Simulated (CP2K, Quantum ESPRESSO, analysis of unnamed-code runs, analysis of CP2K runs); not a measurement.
# As_Si in SiO2 (P3_121): how far do the levels depend on the basis and the functional? (CP2K), part 2 of 3

Question: at which Fermi levels does As_Si in SiO2 (P3_121) change its charge, and how much of the answer depends on the basis and the functional? The model is a cell of 72 host atoms with 1 Si taken out and 1 As put in.

CP2K 2026.2; CP2K Gaussian and plane waves DFT, PBEsol, SR-DZVP basis, GTH potentials; charged supercells in a uniform background, point-charge correction with alignment at far sites; energies and band edges count from a defect-free reference that was run again at each level.

So far. Step 2 (Band edges): The gap at this level is 6.62 eV. The plane-wave run of the sampling test gives 5.89 eV with the same functional, on its own k-points and positions; whether basis, potentials, k-points or positions make the difference was not traced.

## 3. Relaxing each charge state (continued)

Level of this step: CP2K Gaussian and plane waves DFT, PBEsol, SR-DZVP basis, GTH potentials; relaxation of all atoms of a defect supercell (CP2K).

The steps of the relaxation (22 of 28):

| step | energy less that of the first step (eV) |
| --- | --- |
| 0 | 0.0000 |
| 1 | -1.6090 |
| 3 | -1.7717 |
| 4 | -1.7907 |
| 5 | -1.8038 |
| 6 | -1.8165 |
| 8 | -1.8386 |
| 9 | -1.8485 |
| 10 | -1.8563 |
| 12 | -1.8780 |
| 13 | -1.8943 |
| 14 | -1.9024 |
| 15 | -1.9087 |
| 17 | -1.9174 |
| 18 | -1.9183 |
| 19 | -1.9262 |
| 21 | -1.9365 |
| 22 | -1.9384 |
| 23 | -1.9396 |
| 24 | -1.9408 |
| 26 | -1.9426 |
| 27 | -1.9340 |

The atoms that moved most (Å, the mean shift of all atoms taken out):

| atom | dx | dy | dz | length |
| --- | --- | --- | --- | --- |
| O30 | -0.433 | 0.050 | 0.249 | 0.502 |
| O63 | 0.110 | 0.085 | -0.329 | 0.357 |
| O36 | -0.048 | -0.132 | 0.224 | 0.265 |
| As24 | 0.063 | -0.209 | -0.019 | 0.219 |
| Si22 | -0.122 | -0.071 | 0.163 | 0.216 |
| O13 | -0.161 | -0.104 | -0.008 | 0.192 |
| O54 | 0.085 | -0.126 | -0.109 | 0.187 |
| Si55 | 0.043 | -0.101 | -0.137 | 0.175 |

Neighbours of As24 at the end:

| atom | distance (Å) |
| --- | --- |
| O32 | 1.796 |
| O69 | 1.821 |
| O30 | 1.866 |
| O63 | 1.913 |
| Si55 | 3.069 |
| Si22 | 3.081 |
| Si20 | 3.209 |
| Si57 | 3.243 |
| O67 | 3.278 |

Energies on the run's own zero. States near gap, by row:

| spin | k | band | energy (eV) | filled by count |
| --- | --- | --- | --- | --- |
| up | 0 | 189 | 1.446 | 1 |
| up | 0 | 190 | 1.491 | 1 |
| up | 0 | 191 | 1.519 | 1 |
| up | 0 | 192 | 1.539 | 1 |
| up | 0 | 193 | 3.78 | 1 |
| up | 0 | 194 | 7.764 | 0 |
| up | 0 | 195 | 8.055 | 0 |
| up | 0 | 196 | 8.271 | 0 |
| up | 0 | 197 | 9.002 | 0 |
| down | 0 | 188 | 1.406 | 1 |
| down | 0 | 189 | 1.459 | 1 |
| down | 0 | 190 | 1.495 | 1 |
| down | 0 | 191 | 1.537 | 1 |
| down | 0 | 192 | 1.587 | 1 |
| down | 0 | 193 | 4.634 | 0 |
| down | 0 | 194 | 8.131 | 0 |
| down | 0 | 195 | 8.279 | 0 |
| down | 0 | 196 | 8.373 | 0 |

Spin density in the ac plane at fractional y = 0.500, through the centre, with atoms of Si and As within 0.45 Å of it.

Ten even steps from '_' (-0.002 e/Å³) to '@' (0.064 e/Å³), each cell a mean:
```
________________________________________________________
________________________________________________________
________________________________________________________
________________________________________________________
______________________________--==..____________________
______________________________--++::____________________
________________________::==++==..______________________
______________________..--..==@@++..____________________
______________________::++--++**::______________________
______________________..--==::__________________________
______________________________++@@--____________________
______________________________::==++::__________________
________________________________==%%==..________________
________________________________..::..__________________
________________________________________________________
________________________________________________________
________________________________________________________
________________________________________________________
________________________________________________________
________________________________________________________
________________________________________________________
________________________________________________________
________________________________________________________
________________________________________________________
```
Columns run along a (9.8 Å), rows up along c (10.9 Å). Atoms in or near the plane, at fractional coordinates: Si at (0.48, 0.17), As at (0.49, 0.67), Si at (0.99, 0.17), Si at (0.99, 0.67).

Electrostatic potential energy in the ac plane at fractional y = 0.500, through the centre, with atoms of Si and As within 0.45 Å of it. With pseudopotentials it is smooth inside the atoms' cores, unlike the true potential.

Ten even steps from '_' (-51 eV) to '@' (10 eV), each cell a mean:
```
@@@@@@@@@@@@@@@@@@@@@@@@@@@@@@@@@@@@@@@@@@@@@@@@@@@@@@@@
@@@@@@@@@@@@@@@@@@@@@@@@@@@@@@@@@@@@@@@@@@@@@@@@@@@@@@@@
@@@@@@@@@@@@@@@@@@@@@@@@@@@@@@@@@@@@@@@@@@@@@@@@@@@@@@@@
@@@@@@@@@@@@@@@@@@@@@@@@@@@@@@@@@@@@@@@@@@@@@@@@@@@@@@@@
@@%%##%%@@@@@@@@@@@@@@@@@@@@%%##**%%@@@@@@@@@@@@@@@@@@@@
####**##@@@@@@@@@@@@@@%%%%########%%@@@@@@@@@@@@@@@@%%##
--++##%%@@@@@@@@@@@@%%##==::--++##@@@@@@@@@@@@@@%%##==::
__::##%%@@@@@@@@@@@@%%++..____::##%%@@@@@@@@@@@@%%++____
__--##@@@@@@@@@@@@@@%%**::____--##@@@@@@@@@@@@@@%%**..__
++**##%%@@@@@@@@@@@@@@%%**==++##%%@@@@@@@@@@@@@@@@%%**++
%%##**##@@@@@@@@@@@@@@@@%%%%%%##**##@@@@@@@@@@@@@@@@%%%%
@@@@%%@@@@@@@@@@@@@@@@@@@@@@@@##==**@@@@@@@@@@@@@@@@@@@@
@@@@@@@@@@@@@@@@@@@@@@@@@@@@@@@@%%%%@@@@@@@@@@@@@@@@@@@@
@@@@@@@@@@@@@@@@@@@@@@@@@@@@@@@@@@@@@@@@@@@@@@@@@@@@@@@@
@@@@@@@@@@@@@@@@@@@@@@@@@@@@@@@@@@@@@@@@@@@@@@@@@@@@@@@@
@@@@@@@@@@@@@@@@@@@@@@@@@@@@@@@@@@@@@@@@@@@@@@@@@@@@@@@@
@@%%##%%@@@@@@@@@@@@@@@@@@@@@@%%##%%@@@@@@@@@@@@@@@@@@@@
##****##@@@@@@@@@@@@@@%%%%######**%%@@@@@@@@@@@@@@%%%%##
--++##%%@@@@@@@@@@@@%%##==::--**%%@@@@@@@@@@@@@@%%##==::
__::##@@@@@@@@@@@@@@%%++..____--##@@@@@@@@@@@@@@%%++____
__==##@@@@@@@@@@@@@@%%**::____==##@@@@@@@@@@@@@@%%**..__
++**##%%@@@@@@@@@@@@@@%%**++****##%%@@@@@@@@@@@@@@%%**++
%%##**##@@@@@@@@@@@@@@@@@@%%%%##**%%@@@@@@@@@@@@@@@@%%%%
@@%%%%@@@@@@@@@@@@@@@@@@@@@@@@@@%%@@@@@@@@@@@@@@@@@@@@@@
```
Columns run along a (9.8 Å; values clipped at the 3rd and 97th percentile), rows up along c (10.9 Å). Atoms in or near the plane, at fractional coordinates: Si at (0.48, 0.17), As at (0.49, 0.67), Si at (0.99, 0.17), Si at (0.99, 0.67).

The states that were run, at the zone centre alone, on 1 thread of Arm Neoverse V1, shared host:

| charge | moment (μB) | outcome | structures computed | largest displacement of a host atom from its site (Å) | lowest empty less highest filled level (eV) |
| --- | --- | --- | --- | --- | --- |
| +1 | 0 | converged | 12 | 0.13 | 3.79 |
| +1 | 2 | not converged | - | - | - |
| 0 | 1 | converged | 28 | 0.45 | 0.85 |

Against the host's sites the lattice moves most at charge 0 (0.45 Å); the smallest move among the states is 0.13 Å.

## 4. Corrections and levels

A charged cell interacts with its images and the background. The point-charge term, screened by the static dielectric constant, takes that out, and the potential far from the defect is aligned with the host's. Chemical potentials: As (grey arsenic (A7)), O (O2 molecule) and Si (diamond), run alike.

By state, in eV; the first energy still holds the atoms taken out or put in:

| charge | moment (μB) | energy over the host, electrons at the valence top | point-charge term | potential shift at far sites | its spread | correction |
| --- | --- | --- | --- | --- | --- | --- |
| 0 | 1 | -57.549 | 0.000 | - | - | 0.000 |
| +1 | 0 | -60.638 | 0.449 | 0.002 | 0.056 | 0.451 |

Potentials at atomic sites for charge +1, some of the atoms; distances and the model charge refer to the site on which the defect was built:

| atom | distance from that site (Å) | potential less the host's (eV) | point-charge model (eV) |
| --- | --- | --- | --- |
| O32 | 1.688 | -0.552 | -0.955 |
| Si57 | 3.160 | -0.247 | -0.153 |
| O8 | 3.965 | -0.026 | 0.030 |
| O68 | 4.158 | 0.184 | 0.023 |
| Si19 | 4.344 | 0.168 | 0.069 |
| O31 | 4.612 | 0.111 | 0.073 |
| Si59 | 4.935 | 0.011 | 0.035 |
| Si6 | 5.415 | 0.173 | 0.118 |
| Si38 | 5.865 | 0.166 | 0.208 |
| O48 | 6.396 | 0.166 | 0.229 |
| Si41 | 7.319 | 0.181 | 0.230 |

Over the charge states the far sites scatter by a standard deviation of up to 0.06 eV about the model once its mean shift is taken off, which is the uncertainty of the alignment.

Limit set by the element alone; other compounds of these elements are not counted. Chemical potentials from the elements' reference states: O 0.00 eV, Si -8.13 eV, As 0.00 eV. Formation energy by charge state (O-rich; gap 6.62 eV):

| charge | at valence top (eV) | at conduction bottom (eV) | correction included (eV) |
| --- | --- | --- | --- |
| +1 | -3.80 | 2.82 | 0.45 |
| 0 | -1.17 | -1.17 | 0.00 |

```tsv
Fermi level (eV)	lowest formation energy (eV)
0.00	-3.80
0.60	-3.20
1.20	-2.60
1.80	-2.00
2.41	-1.40
3.01	-1.17
3.62	-1.17
4.22	-1.17
4.82	-1.17
5.42	-1.17
6.02	-1.17
6.62	-1.17
```

Limit set by the element alone; other compounds of these elements are not counted. Chemical potentials from the elements' reference states: Si 0.00 eV, O -4.07 eV, As 0.00 eV. Formation energies (Si-rich), with the Fermi level at the valence top and at the conduction bottom (gap 6.62 eV):

| charge | at valence top (eV) | at conduction bottom (eV) | correction included (eV) |
| --- | --- | --- | --- |
| +1 | 4.33 | 10.95 | 0.45 |
| 0 | 6.96 | 6.96 | 0.00 |

Fermi level (eV), lowest formation energy (eV) and a bar from the least value:
```
     0.00       4.33 
     0.60       4.93 #######
     1.20       5.53 ##############
     1.80       6.13 #####################
     2.41       6.73 ###########################
     3.01       6.96 ##############################
     3.62       6.96 ##############################
     4.22       6.96 ##############################
     4.82       6.96 ##############################
     5.42       6.96 ##############################
     6.02       6.96 ##############################
     6.62       6.96 ##############################
```

So at this level: (+1/0) at 2.64 eV (3.09 without the correction), in a gap of 6.62 eV. At the zone centre alone a defect band is sampled at one point, which in cells of this size can move these levels by tenths of an eV or more.

(Continued in part 3 of 3.)

[Logs are printed without paths, hosts, clocks, repeated set-up lines and the standing remarks that a program may print on its own settings, such as how far it seeks lower states.]

[Hosts, paths, dates, database ids (printed as entryN), source tags and the programs' standing remarks are cut or masked in the printed files.]

[For some hosts the program warned that the k-mesh of the response run may be too coarse for force constants and the static dielectric constant; such warnings are not shown here.]

[Charge tables in the logs are Mulliken or Hirshfeld populations, whose sizes and signs can differ; where basis functions stand at a vacancy, SIESTA counts their charge against the missing atom's valence.]

[In relaxation paths of CP2K, step 0 can be the structure after the first move, since the trajectory file begins there, and the last row can be the final structure solved once more.]

[This study's Quantum ESPRESSO runs used version 7.5.]
